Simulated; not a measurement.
# Collinear magnetic orders of FeO (Wuestite), part 2 of 2

Aim: find out whether FeO (Wuestite) carries moments, and which collinear order costs least.

Plane-wave spin-polarised DFT; first run at PBEsol with U = 4.5 eV on Fe d; each input names its own settings.

So far, largest site moment (μB): step 2 (order 1, typed as ferro +) 3.48; step 3 (order 2, typed as antiferro q=(0,1/2,1/2) +−) 3.46; step 4 (order 3, typed as antiferro q=(0,0,1/2) +−) 3.42.

The database entry behind the starting cell differs from later determinations by our own check (inexact against later determinations), so it need not match the best structure at ambient conditions.

## Step 5: Run 4 (ferro +)

Level of this step: PBEsol with U = 4.5 eV on Fe d; plane-wave spin-polarised DFT, collinear, default PAW files, self-consistent single point.

The same order again, its shells started from the orbital state of the lowest run.

input.yaml

```yaml
crystal:
  lattice:
    - [0.0, 2.1554, 2.1554]
    - [2.1554, 0.0, 2.1554]
    - [2.1554, 2.1554, 0.0]
  atoms:
    - { symbol: Fe, position: [0.0, 0.0, 0.0], spin: 4.0 }
    - { symbol: O, position: [0.5, 0.5, 0.5] }
magnetization:
  spin_polarized: true
kpoints:
  mp_grid: { grid: [12, 12, 12] }
hamiltonian:
  xc: pbesol
  hubbard:
    occupation_matrices:
      a0_more:
        matrix:
          - [0.9931, 0.0001, 0.0001, 0.0, 0.0]
          - [0.0001, 0.9967, -0.0013, 0.0001, -0.0003]
          - [0.0001, -0.0013, 0.9967, -0.0001, -0.0003]
          - [0.0, 0.0001, -0.0001, 0.9935, 0.0]
          - [0.0, -0.0003, -0.0003, 0.0, 0.997]
      a0_less:
        matrix:
          - [0.1136, -0.0019, -0.0019, 0.0, 0.0098]
          - [-0.0019, 0.5096, 0.4674, -0.001, 0.0587]
          - [-0.0019, 0.4674, 0.5096, 0.001, 0.0587]
          - [0.0, -0.001, 0.001, 0.1268, 0.0]
          - [0.0098, 0.0587, 0.0587, 0.0, 0.0454]
    sites:
      - { site: 0, l: d, u_eff: 4.5, starting_ns: [{ spin: up, occupation_matrix: a0_more }, { spin: down, occupation_matrix: a0_less }] }
scf:
  occupations: { method: fermi_dirac, width: 0.02 }
  lower_state_search: "off"
checkpoint:
  write: ground.run
  compress: false
  write_wavefunctions: false
  write_every: 100000
```

Command:

```bash
$ dft run input.yaml --threads 4 --pin off --max-ram 8192MiB --backend cpu --events-out ev --progress --plain --runs-dir out
```

Numbers of over 12 decimals in the logs are rounded to 6 here.

The program printed:

```text
[...]
Crystal: 2 atoms, lattice volume = 20.027 Å³
Basis set: ecut = 420 eV, 387 PW (Γ)
Bands: 17, of which v1, the nominal top of the filled ones, is band 11 counted from 1 (10 counted from 0)
Symmetry: 4 space group operations
k-points: 476 of 1728
[...]
Starting moments: Σ|m| = 4 μB on 1 of 2 sites
[...]
Per-site moments (μB) at R_I (Å): [(3.476090, 0.889103), (0.198729, 0.889103)]
Free energy (F): -5007.469153 eV
[...]
Internal energy: -5007.469153 eV  (E = F + TS)
E sigma→0 (E₀):  -5007.469153 eV
Fermi energy:    14.039674 eV
[...]
--- Specified on-site occupations, and those of the state reported ---
  electrons in the specified blocks: 6.2820 specified, 6.2609 found
[...]
Occupation matrices written to <dir>
[key lines of the parts left out:]
SCF converged after 42 iterations
Magnetization: 4.0000 μB (13.0000 up, 9.0000 down)
```

Run time: 14 s. Hardware: 4 threads of Intel Xeon 6975P-C (Granite Rapids), shared host; peak memory 0.62 GiB; 49 s of CPU time.

The run ends ferromagnetic, with moments up to 3.48 μB, 6.29 meV an atom above the first run in free energy.

It lies 6.29 meV an atom above the earlier run of this order.

## Step 6: Run 5 (antiferro q=(0,1/2,1/2) +−)

An open shell under U can end in several orbital states, so this order is run again from the occupation matrices of the lowest run so far.

Edit input.yaml of step 5 so:

```diff
@@ -3,6 +3,8 @@
     - [0.0, 2.1554, 2.1554]
-    - [2.1554, 0.0, 2.1554]
-    - [2.1554, 2.1554, 0.0]
+    - [4.3108, 0.0, 4.3108]
+    - [4.3108, 2.1554, 2.1554]
   atoms:
     - { symbol: Fe, position: [0.0, 0.0, 0.0], spin: 4.0 }
+    - { symbol: Fe, position: [0.0, 0.5, 0.0], spin: -4.0 }
+    - { symbol: O, position: [0.5, 0.0, 0.5] }
     - { symbol: O, position: [0.5, 0.5, 0.5] }
@@ -11,3 +13,3 @@
 kpoints:
-  mp_grid: { grid: [12, 12, 12] }
+  mp_grid: { grid: [12, 6, 12] }
 hamiltonian:
@@ -32,2 +34,3 @@
       - { site: 0, l: d, u_eff: 4.5, starting_ns: [{ spin: up, occupation_matrix: a0_more }, { spin: down, occupation_matrix: a0_less }] }
+      - { site: 1, l: d, u_eff: 4.5, starting_ns: [{ spin: up, occupation_matrix: a0_less }, { spin: down, occupation_matrix: a0_more }] }
 scf:
```

The program printed:

```text
[...]
Crystal: 4 atoms, lattice volume = 40.054 Å³
Basis set: ecut = 420 eV, 775 PW (Γ), FFT grids on a1, a2−a3, −a1+a3
Bands: 32, of which v1, the nominal top of the filled ones, is band 22 counted from 1 (21 counted from 0)
Symmetry: 2 space group operations
k-points: 436 of 864
[...]
Starting moments: Σ|m| = 8 μB on 2 of 4 sites
[...]
Free energy (F): -10014.953412 eV
[...]
Internal energy: -10014.953412 eV  (E = F + TS)
E sigma→0 (E₀):  -10014.953412 eV
Fermi energy:    14.250355 eV
[...]
--- Specified on-site occupations, and those of the state reported ---
  electrons in the specified blocks: 12.5640 specified, 12.5175 found
[...]
Occupation matrices written to <dir>
[key lines of the parts left out:]
SCF converged after 29 iterations
Magnetization: 0.0000 μB (22.0000 up, 22.0000 down)
```

Elapsed: 16 s, on 4 threads; peak memory 1.1 GiB.

The run ends antiferromagnetic, with moments up to 3.46 μB, 2.52 meV an atom above the first run in free energy.

It lies 4.27 meV an atom below the earlier run of this order.

## Step 7: Energies of the orders

Lowest of the starts tried; no proof of the ground state. Ranking, by row:

| typed order | final state | order kept | energy over the lowest (meV an atom) | energy (meV a magnetic atom) | largest moment (μB) | net moment (μB a cell) | atoms |
| --- | --- | --- | --- | --- | --- | --- | --- |
| antiferro q=(0,0,1/2) +- | antiferromagnetic | yes | 0 | 0 | 3.422 | 0 | 4 |
| ferro + | ferromagnetic | yes | 24.98 | 49.97 | 3.484 | 4 | 2 |
| antiferro q=(0,1/2,1/2) +- | antiferromagnetic | yes | 27.5 | 55 | 3.463 | 0 | 4 |

## Step 8: Check by the couplings

Couplings from a run on the lowest state (constrained moments), the nearest shells, then any above a tenth of the largest J:

| pair | distance (Å) | mean J (meV) | range within the shell (meV) |
| --- | --- | --- | --- |
| Fe–Fe | 3.05 | 0.145 | 3.7 |
| Fe–Fe | 4.31 | -4.61 | 0.44 |
| Fe–Fe | 5.28 | 0.0109 | 0.081 |
| Fe–Fe | 6.10 | -0.0993 | 0.019 |
| Fe–Fe | 6.82 | -0.0406 | 0.060 |
| Fe–Fe | 7.47 | -0.00451 | 0 |
| Fe–Fe | 8.06 | -0.00103 | 0 |
| Fe–Fe | 8.62 | 0.0529 | 0.012 |

With E = −Σ J e·e over ordered pairs, summed pair by pair out to 9.14 Å, the orders cost (meV a magnetic atom):

| typed order | self-consistent | from the couplings |
| --- | --- | --- |
| antiferro q=(0,0,1/2) +- | 0.0 | 0.0 |
| ferro + | 50.0 | 56.4 |
| antiferro q=(0,1/2,1/2) +- | 55.0 | 47.9 |

## Step 9: Summary of results

```json
{
 "lowest state found": "antiferromagnetic (typed antiferro q=(0,0,1/2) +−)",
 "largest site moment in that state": "3.42 μB",
 "net moment a cell in that state": "0 μB",
 "next state": "ferromagnetic, 50.0 meV a magnetic atom higher"
}
```

**Reading.** Of the runs that finished, the antiferromagnetic state from the start «antiferro q=(0,0,1/2) +−» lies lowest, with moments up to 3.42 μB, 50 meV a magnetic atom below the next, a ferromagnetic state. The moments on Fe change by no more than 2 % between the orders, so they keep their size. Some runs did not keep the orbital occupations they were started from; how far that moves their energies was not tested. The couplings rank the orders otherwise than the self-consistent runs; why was not tested.

To bear in mind: Only 3 distinct collinear end states were compared; further patterns, canted and longer-period orders are not in the ranking. The cell is a database entry; whether it is the phase that this substance takes at low temperature was not checked, so the results belong to this structure alone. The program's own search for lower states was off in the run that this rests on.

[Logs and program files are shortened in this print: banners, set-up blocks, solver, clock and traceback lines can be left out without a mark of their own.]

[Logs are printed without paths, hosts, clocks, repeated set-up lines and the standing remarks that a program may print on its own settings, such as how far it seeks lower states.]

[Hosts, paths, dates, database ids (printed as entryN), source tags and the programs' standing remarks are cut or masked in the printed files.]

[Where a cell is said to come from a database of computed structures, the database is the Materials Project.]
